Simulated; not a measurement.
**Na_Ca in CaO (Fm-3m), charge +1**

How does the lattice of CaO (Fm-3m) respond to Na_Ca at charge +1, and which states lie at the filling edge? The model is a cell of 54 host atoms with 1 Ca taken out and 1 Na put in.

Program: an electronic-structure code. Level of theory: plane-wave PAW DFT, r2SCAN; relaxation and single points of a defect supercell at fixed charge in a uniform background. Results are calculated unless marked as measured.

## (1) The structure

The cell holds 54 atoms: 26 Ca, 27 O and 1 Na. Cell: a = 10.173 Å, b = 10.173 Å, c = 10.173 Å, α = 60.0°, β = 60.0°, γ = 60.0°. It derives from CaO (space group Fm-3m). Nearest the centre at fractional (0.667, 0.667, 0.333): Na51 at 0.00 Å, O28 at 2.40 Å, O44 at 2.40 Å, O32 at 2.40 Å, O34 at 2.40 Å, O46 at 2.40 Å, O50 at 2.40 Å, Ca21 at 3.39 Å. The cell carries charge +1.

The host's dielectric constants go in as inputs: 3.85 for the electrons alone, 16.67 with the ions, computed on the host (DFPT, PBEsol, on the r2SCAN cell), and a cell off the functional's own equilibrium shifts the ionic part.

The cell's shortest repeat is 10.2 Å.

The total moment is held at 2 μB.

## (2) Relaxation, r2SCAN

Each atom starts 0.05 Å or so off its site in a random direction: a symmetric start keeps its symmetry, and would miss off-centre moves and Jahn–Teller distortions. Forces are taken at one point at (¼, ¼, ¼). The cell holds 1 electron fewer than the neutral one, with a uniform background that keeps it neutral on the whole. The moment is locked at 2 μB to get this spin state; other moments, where tried, are runs of their own.

The input, qp1_M2.relax/input.yaml:

```yaml
crystal:
  lattice:
    - [0.0, 7.19307716, 7.19307716]
    - [7.19307716, 0.0, 7.19307716]
    - [7.19307716, 7.19307716, 0.0]
  atoms:
    - { symbol: Ca, position: [0.0, 0.0, 0.0] }
    - { symbol: O, position: [0.16666667, 0.16666667, 0.16666667] }
    - { symbol: Ca, position: [0.0, 0.0, 0.33333333] }
    - { symbol: O, position: [0.16666667, 0.16666667, 0.5] }
    - { symbol: Ca, position: [0.0, 0.0, 0.66666667] }
    - { symbol: O, position: [0.16666667, 0.16666667, 0.83333333] }
    - { symbol: Ca, position: [0.0, 0.33333333, 0.0] }
    - { symbol: O, position: [0.16666667, 0.5, 0.16666667] }
    - { symbol: Ca, position: [0.0, 0.33333333, 0.33333333] }
    - { symbol: O, position: [0.16666667, 0.5, 0.5] }
    - { symbol: Ca, position: [0.0, 0.33333333, 0.66666667] }
    - { symbol: O, position: [0.16666667, 0.5, 0.83333333] }
    - { symbol: Ca, position: [0.0, 0.66666667, 0.0] }
    - { symbol: O, position: [0.16666667, 0.83333333, 0.16666667] }
    - { symbol: Ca, position: [0.0, 0.66666667, 0.33333333] }
    - { symbol: O, position: [0.16666667, 0.83333333, 0.5] }
    - { symbol: Ca, position: [0.0, 0.66666667, 0.66666667] }
    - { symbol: O, position: [0.16666667, 0.83333333, 0.83333333] }
    - { symbol: Ca, position: [0.33333333, 0.0, 0.0] }
    - { symbol: O, position: [0.5, 0.16666667, 0.16666667] }
    - { symbol: Ca, position: [0.33333333, 0.0, 0.33333333] }
    - { symbol: O, position: [0.5, 0.16666667, 0.5] }
    - { symbol: Ca, position: [0.33333333, 0.0, 0.66666667] }
    - { symbol: O, position: [0.5, 0.16666667, 0.83333333] }
    - { symbol: Ca, position: [0.33333333, 0.33333333, 0.0] }
    - { symbol: O, position: [0.5, 0.5, 0.16666667] }
    - { symbol: Ca, position: [0.33333333, 0.33333333, 0.33333333] }
    - { symbol: O, position: [0.5, 0.5, 0.5] }
    - { symbol: Ca, position: [0.33333333, 0.33333333, 0.66666667] }
    - { symbol: O, position: [0.5, 0.5, 0.83333333] }
    - { symbol: Ca, position: [0.33333333, 0.66666667, 0.0] }
    - { symbol: O, position: [0.5, 0.83333333, 0.16666667] }
    - { symbol: Ca, position: [0.33333333, 0.66666667, 0.33333333] }
    - { symbol: O, position: [0.5, 0.83333333, 0.5] }
    - { symbol: Ca, position: [0.33333333, 0.66666667, 0.66666667] }
    - { symbol: O, position: [0.5, 0.83333333, 0.83333333] }
    - { symbol: Ca, position: [0.66666667, 0.0, 0.0] }
    - { symbol: O, position: [0.83333333, 0.16666667, 0.16666667] }
    - { symbol: Ca, position: [0.66666667, 0.0, 0.33333333] }
    - { symbol: O, position: [0.83333333, 0.16666667, 0.5] }
    - { symbol: Ca, position: [0.66666667, 0.0, 0.66666667] }
    - { symbol: O, position: [0.83333333, 0.16666667, 0.83333333] }
    - { symbol: Ca, position: [0.66666667, 0.33333333, 0.0] }
    - { symbol: O, position: [0.83333333, 0.5, 0.16666667] }
    - { symbol: Ca, position: [0.66666667, 0.33333333, 0.33333333] }
    - { symbol: O, position: [0.83333333, 0.5, 0.5] }
    - { symbol: Ca, position: [0.66666667, 0.33333333, 0.66666667] }
    - { symbol: O, position: [0.83333333, 0.5, 0.83333333] }
    - { symbol: Ca, position: [0.66666667, 0.66666667, 0.0] }
    - { symbol: O, position: [0.83333333, 0.83333333, 0.16666667] }
    - { symbol: Na, position: [0.66666667, 0.66666667, 0.33333333] }
    - { symbol: O, position: [0.83333333, 0.83333333, 0.5] }
    - { symbol: Ca, position: [0.66666667, 0.66666667, 0.66666667] }
    - { symbol: O, position: [0.83333333, 0.83333333, 0.83333333] }
  host:
    repeats: [3, 3, 3]
    atoms:
      - { symbol: Ca, position: [0.0, 0.0, 0.0] }
      - { symbol: O, position: [0.5, 0.5, 0.5] }
total_charge: 1
basis:
  ecutwfc: 500
  xc_grid: 2
hamiltonian:
  xc: r2scan
  pseudopotentials: { kind: paw, paw: { folder: soft_1 } }
kpoints:
  mp_grid: { grid: [1, 1, 1], shift: [0.25, 0.25, 0.25] }
magnetization:
  spin_polarized: true
  initial_magnetization: 2
  spin_locking: { lock_magnetization: hard }
scf:
  occupations: { method: fixed }
  max_iter: 80
output:
  forces: true
  charged_corrections:
    epsilon: 3.85
    static_epsilon: 16.67
    defect_position: [0.666667, 0.666667, 0.333333]
relax:
  f_tol: 0.02
  max_steps: 80
  random_displacement: { amplitude: 0.05, seed: 2961 }
checkpoint:
  write: "../qp1_M2.relax.run"
  compress: false
  write_wavefunctions: true
  write_every: 100000
```

Started as:

```bash
dft run input.yaml --threads 8 --pin off --max-ram 15073MiB --backend cpu --events-out ev --progress --plain --runs-dir out
```

Numbers of over 12 decimals in the logs are rounded to 6 here.

Log:

```text
[... repeated set-up lines and file paths are left out, and long positions are rounded to six places ...]
Warning: This run holds its total moment fixed (magnetization.spin_locking.lock_magnetization: hard) and mixes its density by anderson or broyden (scf.mixing.algorithm, typed or taken by auto). [...]
Engine: dft, aarch64-unknown-linux-gnu
Pseudopotentials: kind: paw
Pseudopotential: Ca, paw, valence charge 10, recommended cutoff 500 eV (meta_gga), soft_1/Ca.paw
Pseudopotential: O, paw, valence charge 6, recommended cutoff 500 eV (meta_gga), soft_1/O.paw
Pseudopotential: Na, paw, valence charge 9, recommended cutoff 500 eV (meta_gga), soft_1/Na.paw
Functional definition: r2SCAN
  parameter k0 = 0.174
  parameter k1 = 0.065
  parameter a1 = 4.9479
  exchange = r2scan_x(k0 = k0, k1 = k1, a1 = a1)
  correlation = r2scan_c
Crystal: 54 atoms, lattice volume = 744.345 Å³
Basis set: ecut = 500 eV, 18883 PW (Γ), exchange–correlation on 150×150×150 points (8 copies of the dense FFT grid, shifted against one another)
Bands: 270, of which v1, the nominal top of the filled ones, is band 215 counted from 1 (214 counted from 0)
Symmetry: 1 space group operations
k-points: 1
Non-local potential: Ca, projectors of the file, l = 0: 3, l = 1: 2, l = 2: 2
Non-local potential: O, projectors of the file, l = 0: 2, l = 1: 2, l = 2: 1
Non-local potential: Na, projectors of the file, l = 0: 3, l = 1: 2, l = 2: 1
PAW form: soft (Blöchl's): semilocal exchange-correlation on the pseudo side does not see the compensation charge
PAW frozen core: Ca, regenerated for the run's functional (the file was generated under x = pbe(κ = 0.804, μ = 0.219515), c = pbe(β = 0.066725))
PAW frozen core: O, regenerated for the run's functional (the file was generated under x = pbe(κ = 0.804, μ = 0.219515), c = pbe(β = 0.066725))
PAW frozen core: Na, regenerated for the run's functional (the file was generated under x = pbe(κ = 0.804, μ = 0.219515), c = pbe(β = 0.066725))
PAW one-centre angular grid: Ca, 302 points (default); XC on 160 Gauss nodes
PAW one-centre angular grid: O, 302 points (default); XC on 160 Gauss nodes
PAW one-centre angular grid: Na, 302 points (default); XC on 317 of its mesh's 2451 points in the sphere
Initial density: superposition of atomic densities (chi_scale 0.1, normalization cell, long waves kept (reshape's long-wave potential 0.09 eV rms))
Starting moments: Σ|m| = 2 μB on 54 of 54 sites
Initial wavefunctions: pseudopotential atomic-orbital guess
Functional: x = r2scan, c = r2scan; τ floored in thin density (d = 2e-4 eV/Å³)
SCF iter   1: F=—  HF=-64314.577846 eV  |F-HF|=—  |Δ(HF+E_count)|=         —  Δρ=4.87e-2 (↑4.19e-2 ↓4.87e-2)  dr2=5.52e1  dr2_τ=3.45e-1  dr2_m=4.15e-1  M=2.000 μB ∫|m|=2.110 μB  β_m=1.20  ethr=3.10e-3  ⟨swp⟩=5.0  Hψ=1656  notcnv=0  defer=108
preconditioner: auto → Resta (q_TF=auto, 2.490 Å⁻¹)  ε∞=3.1  [insulator: Δε(μ)=0.153 eV  Ē_g=18.370 eV  n_scr=180 (ndim 8)  ℏωp=26.4 eV  f_vac=0.000  ε∞_Penn≈3.1]
spin=Collinear: Resta preconditioning applied to the charge; magnetization (m = ρ↑ − ρ↓) channel mixes plain (no charge-response kernel on spin).
SCF iter   2: F=—  HF=-64307.993388 eV  |F-HF|=—  |Δ(HF+E_count)|=    6.58e0  Δρ=2.11e-2 (↑2.00e-2 ↓2.11e-2)  dr2=1.25e1  dr2_τ=2.35e-1  dr2_m=1.43e-1  M=2.000 μB ∫|m|=2.287 μB  β_m=1.20  ethr=3.10e-3  ⟨swp⟩=6.5  Hψ=1282  notcnv=0  defer=105  κ⁻¹=1.0e0(r=1)
SCF iter   3: F=—  HF=-64307.406347 eV  |F-HF|=—  |Δ(HF+E_count)|=   5.87e-1  Δρ=1.30e-2 (↑1.26e-2 ↓1.30e-2)  dr2=5.25e0  dr2_τ=5.77e-2  dr2_m=3.31e-2  M=2.000 μB ∫|m|=2.335 μB  β_m=1.20  ethr=2.91e-3  ⟨swp⟩=3.0  Hψ=962  notcnv=0  defer=105  κ⁻¹=7.6e-2(r=2)
SCF iter   4: F=—  HF=-64308.255442 eV  |F-HF|=—  |Δ(HF+E_count)|=   8.49e-1  Δρ=1.20e-2 (↑7.22e-3 ↓1.20e-2)  dr2=2.94e0  dr2_τ=4.04e-2  dr2_m=1.49e-1  M=2.000 μB ∫|m|=2.431 μB  β_m=1.20  ethr=1.22e-3  ⟨swp⟩=3.0  Hψ=873  notcnv=0  defer=105  κ⁻¹=3.5e-2(r=3)
SCF iter   5: F=—  HF=-64308.341553 eV  |F-HF|=—  |Δ(HF+E_count)|=   8.61e-2  Δρ=7.18e-3 (↑5.73e-3 ↓7.18e-3)  dr2=1.05e0  dr2_τ=2.17e-2  dr2_m=5.67e-2  M=2.000 μB ∫|m|=2.382 μB  β_m=1.20  ethr=6.84e-4  ⟨swp⟩=2.0  Hψ=553  notcnv=0  defer=105  κ⁻¹=3.0e-2(r=4)
SCF iter   6: F=—  HF=-64308.630970 eV  |F-HF|=—  |Δ(HF+E_count)|=   2.89e-1  Δρ=3.35e-3 (↑2.89e-3 ↓3.35e-3)  dr2=1.88e-1  dr2_τ=4.39e-3  dr2_m=4.39e-3  M=2.000 μB ∫|m|=2.408 μB  β_m=1.20  ethr=2.44e-4  ⟨swp⟩=3.0  Hψ=1009  notcnv=0  defer=105  κ⁻¹=2.4e-3(r=5)
SCF iter   7: F=—  HF=-64308.672165 eV  |F-HF|=—  |Δ(HF+E_count)|=   4.12e-2  Δρ=3.97e-3 (↑1.79e-3 ↓3.97e-3)  dr2=2.15e-1  dr2_τ=4.31e-3  dr2_m=2.10e-2  M=2.000 μB ∫|m|=2.415 μB  β_m=1.20  ethr=4.38e-5  ⟨swp⟩=3.0  Hψ=571  notcnv=0  defer=106  κ⁻¹=1.5e-3(r=6)
SCF iter   8: F=—  HF=-64308.675638 eV  |F-HF|=—  |Δ(HF+E_count)|=   3.47e-3  Δρ=1.57e-3 (↑1.06e-3 ↓1.57e-3)  dr2=3.57e-2  dr2_τ=7.94e-4  dr2_m=2.27e-3  M=2.000 μB ∫|m|=2.411 μB  β_m=1.20  ethr=4.38e-5  ⟨swp⟩=2.0  Hψ=566  notcnv=0  defer=106  κ⁻¹=6.3e-4(r=7)
SCF iter   9: F=—  HF=-64308.681008 eV  |F-HF|=—  |Δ(HF+E_count)|=   5.37e-3  Δρ=1.25e-3 (↑4.01e-4 ↓1.25e-3)  dr2=2.09e-2  dr2_τ=4.24e-4  dr2_m=2.39e-3  M=2.000 μB ∫|m|=2.414 μB  β_m=1.20  ethr=8.30e-6  ⟨swp⟩=2.0  Hψ=497  notcnv=0  defer=106  κ⁻¹=3.1e-4(r=8)
SCF iter  10: F=—  HF=-64308.681756 eV  |F-HF|=—  |Δ(HF+E_count)|=   7.49e-4  Δρ=2.59e-4 (↑1.90e-4 ↓2.59e-4)  dr2=8.39e-4  dr2_τ=3.40e-5  dr2_m=5.14e-5  M=2.000 μB ∫|m|=2.415 μB  β_m=1.20  ethr=4.85e-6  ⟨swp⟩=2.0  Hψ=546  notcnv=0  defer=106  κ⁻¹=1.4e-4(r=8)
SCF iter  11: F=—  HF=-64308.683520 eV  |F-HF|=—  |Δ(HF+E_count)|=   1.76e-3  Δρ=1.79e-4 (↑1.40e-4 ↓1.79e-4)  dr2=3.30e-4  dr2_τ=1.93e-5  dr2_m=2.62e-5  M=2.000 μB ∫|m|=2.414 μB  β_m=1.20  ethr=1.95e-7  ⟨swp⟩=2.0  Hψ=669  notcnv=0  defer=105  κ⁻¹=9.9e-5(r=8)
SCF iter  12: F=—  HF=-64308.683694 eV  |F-HF|=—  |Δ(HF+E_count)|=   1.73e-4  Δρ=1.21e-4 (↑1.07e-4 ↓1.21e-4)  dr2=1.56e-4  dr2_τ=9.03e-6  dr2_m=5.21e-6  M=2.000 μB ∫|m|=2.413 μB  β_m=1.20  ethr=7.68e-8  ⟨swp⟩=2.0  Hψ=534  notcnv=0  defer=105  κ⁻¹=9.6e-6(r=8)
SCF iter  13: F=—  HF=-64308.683852 eV  |F-HF|=—  |Δ(HF+E_count)|=   1.59e-4  Δρ=1.21e-4 (↑5.22e-5 ↓1.21e-4)  dr2=1.73e-4  dr2_τ=4.66e-6  dr2_m=2.00e-5  M=2.000 μB ∫|m|=2.413 μB  β_m=1.20  ethr=3.62e-8  ⟨swp⟩=2.0  Hψ=870  notcnv=0  defer=106  κ⁻¹=4.4e-5(r=8)
SCF iter  14: F=—  HF=-64308.683880 eV  |F-HF|=—  |Δ(HF+E_count)|=   2.73e-5  Δρ=4.30e-5 (↑2.38e-5 ↓4.30e-5)  dr2=2.41e-5  dr2_τ=6.19e-7  dr2_m=2.00e-6  M=2.000 μB ∫|m|=2.412 μB  β_m=1.20  ethr=3.62e-8  ⟨swp⟩=1.5  Hψ=442  notcnv=0  defer=106  κ⁻¹=1.1e-5(r=8)
[...]
SCF iter   3: F=—  HF=-64309.576064 eV  |F-HF|=—  |Δ(HF+E_count)|=   6.06e-5  Δρ=1.29e-4 (↑1.26e-4 ↓1.29e-4)  dr2=3.51e-4  dr2_τ=7.72e-6  dr2_m=5.61e-7  M=2.000 μB ∫|m|=2.440 μB  β_m=1.20  ethr=1.80e-7  ⟨swp⟩=1.0  Hψ=441  notcnv=0  defer=105  κ⁻¹=1.7e-2(r=2)
SCF iter   4: F=—  HF=-64309.576089 eV  |F-HF|=—  |Δ(HF+E_count)|=   2.50e-5  Δρ=8.14e-5 (↑5.49e-5 ↓8.14e-5)  dr2=1.14e-4  dr2_τ=2.92e-6  dr2_m=5.58e-6  M=2.000 μB ∫|m|=2.440 μB  β_m=1.20  ethr=8.17e-8  ⟨swp⟩=2.5  Hψ=762  notcnv=0  defer=99  κ⁻¹=7.6e-3(r=3)
SCF iter   5: F=—  HF=-64309.576054 eV  |F-HF|=—  |Δ(HF+E_count)|=   3.52e-5  Δρ=3.72e-5 (↑3.65e-5 ↓3.72e-5)  dr2=3.20e-5  dr2_τ=7.01e-7  dr2_m=1.95e-7  M=2.000 μB ∫|m|=2.440 μB  β_m=1.20  ethr=2.64e-8  ⟨swp⟩=1.5  Hψ=443  notcnv=0  defer=99  κ⁻¹=2.8e-3(r=4)
SCF iter   6: F=—  HF=-64309.577494 eV  |F-HF|=—  |Δ(HF+E_count)|=   1.44e-3  Δρ=1.70e-5 (↑1.55e-5 ↓1.70e-5)  dr2=6.68e-6  dr2_τ=1.39e-7  dr2_m=8.01e-8  M=2.000 μB ∫|m|=2.440 μB  β_m=1.20  ethr=7.44e-9  ⟨swp⟩=2.0  Hψ=811  notcnv=0  defer=99  κ⁻¹=1.8e-4(r=5)
SCF iter   7: F=—  HF=-64309.577495 eV  |F-HF|=—  |Δ(HF+E_count)|=   1.07e-6  Δρ=7.87e-6 (↑6.74e-6 ↓7.87e-6)  dr2=1.16e-6  dr2_τ=3.38e-8  dr2_m=2.17e-8  M=2.000 μB ∫|m|=2.440 μB  β_m=1.20  ethr=1.55e-9  ⟨swp⟩=2.5  Hψ=879  notcnv=0  defer=99  κ⁻¹=7.7e-5(r=6)
SCF iter   8: F=—  HF=-64309.577496 eV  |F-HF|=—  |Δ(HF+E_count)|=   3.66e-7  Δρ=3.54e-6 (↑3.17e-6 ↓3.54e-6)  dr2=1.62e-7  dr2_τ=6.62e-9  dr2_m=4.88e-9  M=2.000 μB ∫|m|=2.440 μB  β_m=1.20  ethr=2.70e-10  ⟨swp⟩=2.0  Hψ=809  notcnv=0  defer=99  κ⁻¹=2.3e-5(r=7)
SCF iter   9: F=-64309.577496 eV  HF=-64309.577496 eV  |F-HF|=2.95e-8  |Δ(HF+E_count)|=   7.15e-8  Δρ=2.25e-6 (↑2.25e-6 ↓2.25e-6)  dr2=5.72e-8  dr2_τ=2.62e-9  dr2_m=5.33e-10  M=2.000 μB ∫|m|=2.440 μB  ethr=2.33e-11  ⟨swp⟩=3.0  Hψ=1354  notcnv=0
SCF 4 converged in 9 iterations: F = -64309.577496 eV  dr2 = 5.72e-8
relax step   4: F+E_penalty+E_count = -64309.57749588 eV  Δ(F+E_penalty+E_count) = -2.031e-3 eV  max|allowed force component| = 3.832e-3 eV/Å  Δτ_max = 0.0070 Å  (9 SCF iters, accepted)
NSCF: frozen V_eff on 1 k-points
the band table was solved once a step of the walk had ended and its energy, with any forces and stress, was formed, with the checks that follow a solve (2458 applications of the Hamiltonian). They found nothing against the state; [...]
iter 1 solved again at ethr=1.33e-11 eV; its pass at ethr=3.10e-3 eV (dr2=5.71e-8 eV) is discarded
SCF iter   1: F=—  HF=-64309.577496 eV  |F-HF|=—  |Δ(HF+E_count)|=         —  Δρ=2.25e-6 (↑2.25e-6 ↓2.25e-6)  dr2=5.72e-8  dr2_τ=2.62e-9  dr2_m=5.33e-10  M=2.000 μB ∫|m|=2.440 μB  β_m=1.20  ethr=1.33e-11  ⟨swp⟩=1.0  Hψ=1502  notcnv=0
SCF iter   2: F=-64309.577496 eV  HF=-64309.577496 eV  |F-HF|=2.17e-8  |Δ(HF+E_count)|=   1.59e-8  Δρ=1.61e-6 (↑1.60e-6 ↓1.61e-6)  dr2=2.97e-8  dr2_τ=1.36e-9  dr2_m=1.14e-10  M=2.000 μB ∫|m|=2.440 μB  ethr=1.33e-11  ⟨swp⟩=2.0  Hψ=978  notcnv=0
SCF 5 converged in 2 iterations: F = -64309.577496 eV  dr2 = 2.97e-8
NSCF: frozen V_eff on 1 k-points
the band table was solved once a step of the walk had ended and its energy, with any forces and stress, was formed, with the checks that follow a solve (1735 applications of the Hamiltonian). They found nothing against the state; [...]
SCF converged after 2 iterations
Stability not checked: this state was not tested for a lower state beside it, because the mixer in use, unlike msr1, does not test its closes by its own steps (another_mixer; see scf.mixing.algorithm and scf.lower_state_search)
Magnetization: 2.0000 μB (216.0000 up, 214.0000 down)
Absolute magnetization: 2.4414 μB (∫|ρ↑−ρ↓|, with the PAW one-centre terms)
Spin contamination: 0.0049 ħ² per cell (⟨S²⟩ above its minimum at these occupations)
Per-site moments (μB) at R_I (Å): [(-0.00284129, 0.955947), (0.076251, 0.989104), (-0.00242167, 0.988882), [... 51 left out ...]
Free energy (F): -64309.577496 eV
Harris-Foulkes:  -64309.577496 eV  (|F-HF|=2.17e-8)
Internal energy: -64309.577496 eV  (E = F + TS)
E sigma→0 (E₀):  -64309.577496 eV
Fermi energy:    6.978348 (↑ 6.977071, ↓ 6.978348) eV
--- Per-component energies (eV) ---
  E_band       = -3193.873105
  E_kinetic    = 11358.689011
  E_local      = -24781.481183  (includes V_loc(G=0)·N_el)
  E_nonlocal   = 4004.749193
  E_hartree    = 8219.004936
  E_xc         = -5298.908912
  E_vxc        = -7550.260609  (∫ρ·V_xc dr)
  E_paw        = -27390.085423  (= ΣΔE_a)
  E_vpaw       = -3130.091530  (= ΣTr[D̂ρ^β])
  E_aug_tail   = 0.007280  (compensation charges beyond the density's cutoff)
  E_vtau       = 466.504778  (kinetic-family band-sum trace: ∫τ·v_τ [+ j·A + Jᵃ·Aᵃ] dr)
  E_ewald      = -30414.926417
  E_core_change = -6.625982  (= ΣΔE_core)
  E_smearing   = -0.000000  (= −TS)
  E_closure    = 0.000000  (closes the sum)
  E_deformation_potential = 19.044072  (in the stress; not in F)
  Σ components = -64309.577496   (vs F -64309.577496, Δ=0.00e0)
--- Forces (eV/Å), atoms counted from 1 ---
  atom   1  Ca    -0.00006909    -0.00085225     0.00114755
  atom   2  O      0.00032427     0.00161146     0.00153197
  [... 25 atoms left out ...]
  atom  28  O      0.00267874    -0.00285573     0.00214872
  [... 3 atoms left out ...]
  atom  32  O      0.00274207     0.00111196    -0.00264806
  atom  33  Ca    -0.00140745     0.00034487    -0.00011584
  atom  34  O     -0.00191067    -0.00280292    -0.00218290
  atom  35  Ca    -0.00064188     0.00096380    -0.00016498
  [... 8 atoms left out ...]
  atom  44  O      0.00029644     0.00380968     0.00281891
  atom  45  Ca     0.00044196     0.00138542     0.00132013
  atom  46  O     -0.00251619    -0.00113573     0.00369209
  [... 3 atoms left out ...]
  atom  50  O     -0.00281340     0.00379829     0.00073619
  atom  51  Na    -0.00036170    -0.00008033    -0.00003531
  [... 3 atoms left out ...]
  max |Σ_I F_I| component: 3.44e-2 eV/Å
--- Charged-cell corrections in eV (Makov–Payne, q = +1.000 e, ε = 16.670) ---
  F (periodic)     = -64309.577496  (uncorrected; the corrections below are reported, never added to it)
  E_corr1          = +0.137647  (monopole, q²α_M/2εL)
  F Makov-Payne    = -64309.439849  (F + E_corr1; no measured alignment; for a localised charge, not one spread in a band: unchecked)
  no potential alignment in this run, which stands beside a crystal: run the host's input off dft write-host-input, and read the two finished runs by dft place-levels (neither reads a slab, a wire or a sheet, whose cell leaves a vacuum)
--- Band table (eV) ---
  k-point 0 ↑: bands = ["-44.0000", "-31.7728", "-31.7418", "-31.7170", [... 262 left out ...] "15.6836", "15.7250", "15.7252", "15.7322"]
  k-point 0 ↓: bands = ["-44.0008", "-31.7767", "-31.7455", "-31.7207", [... 262 left out ...] "15.7053", "15.7342", "15.7378", "15.7381"]
--- Relaxed structure (4 steps of the walk, 4 accepted, 0 SCFs on fresh bases) ---
  F+E_penalty+E_count = -64309.57749588 eV   max|allowed force component| = 3.832e-3 eV/Å
  atoms:
    - { symbol: Ca, position: [0.000353, 0.000275, -0.000134] }
    - { symbol: O, position: [0.166961, 0.166911, 0.166645] }
    [... 25 atoms left out ...]
    - { symbol: O, position: [0.494622, 0.494439, 0.505509] }
    [... 3 atoms left out ...]
    - { symbol: O, position: [0.494638, 0.839066, 0.160870] }
    - { symbol: Ca, position: [0.336371, 0.666863, 0.333274] }
    - { symbol: O, position: [0.494780, 0.839204, 0.505630] }
    - { symbol: Ca, position: [0.336462, 0.666861, 0.663779] }
    [... 8 atoms left out ...]
    - { symbol: O, position: [0.839074, 0.494549, 0.160904] }
    - { symbol: Ca, position: [0.666940, 0.336261, 0.333269] }
    - { symbol: O, position: [0.839227, 0.494660, 0.505671] }
    [... 3 atoms left out ...]
    - { symbol: O, position: [0.839221, 0.839230, 0.161084] }
    - { symbol: Na, position: [0.666907, 0.666845, 0.333291] }
    [... 3 atoms left out ...]
```

Elapsed: 2.9 min, on 8 threads of Arm Neoverse N1, shared host; peak memory 3.3 GiB.

The steps of the relaxation:

| step | energy less that of the first step (eV) | largest force component (eV/Å) |
| --- | --- | --- |
| 1 | 0.0000 | 1.0468 |
| 2 | -0.2554 | 0.8933 |
| 3 | -0.8916 | 0.0484 |
| 4 | -0.8936 | 0.0038 |

The atoms that moved most (Å, from the sites as typed, ahead of the random displacement, the mean shift of all atoms taken out):

| atom | dx | dy | dz | length |
| --- | --- | --- | --- | --- |
| O28 | -0.001 | -0.001 | -0.082 | 0.082 |
| O32 | -0.001 | -0.082 | -0.001 | 0.082 |
| O34 | 0.082 | 0.001 | 0.001 | 0.082 |
| O44 | -0.082 | -0.002 | -0.001 | 0.082 |
| O46 | 0.001 | 0.082 | 0.001 | 0.082 |
| O50 | 0.001 | 0.001 | 0.081 | 0.081 |
| Ca9 | 0.021 | -0.021 | 0.000 | 0.029 |
| Ca21 | -0.020 | 0.021 | 0.000 | 0.029 |

The largest force component ends at 0.0038 eV/Å, within the tolerance of 0.02 eV/Å. The energy fell by 0.89 eV, counted from the randomly displaced start.

Neighbours of Na51 at the end:

| atom | distance (Å) |
| --- | --- |
| O44 | 2.479 |
| O32 | 2.479 |
| O28 | 2.479 |
| O34 | 2.479 |
| O50 | 2.479 |
| O46 | 2.479 |
| Ca9 | 3.362 |
| Ca21 | 3.362 |
| Ca35 | 3.362 |
| Ca37 | 3.362 |
| Ca13 | 3.362 |
| Ca47 | 3.362 |
| Ca33 | 3.362 |
| Ca45 | 3.363 |
| Ca53 | 3.363 |
| Ca39 | 3.363 |

(Part 1 of 2 ends here.)

[Logs are printed without paths, hosts, clocks, repeated set-up lines and the standing remarks that a program may print on its own settings, such as how far it seeks lower states.]

[Hosts, paths, dates, database ids (printed as entryN), source tags and the programs' standing remarks are cut or masked in the printed files.]

[A defect's name tells the site on which it was built; relaxed atoms can leave that site.]

[For some hosts the program warned that the k-mesh of the response run may be too coarse for force constants and the static dielectric constant; such warnings are not shown here.]
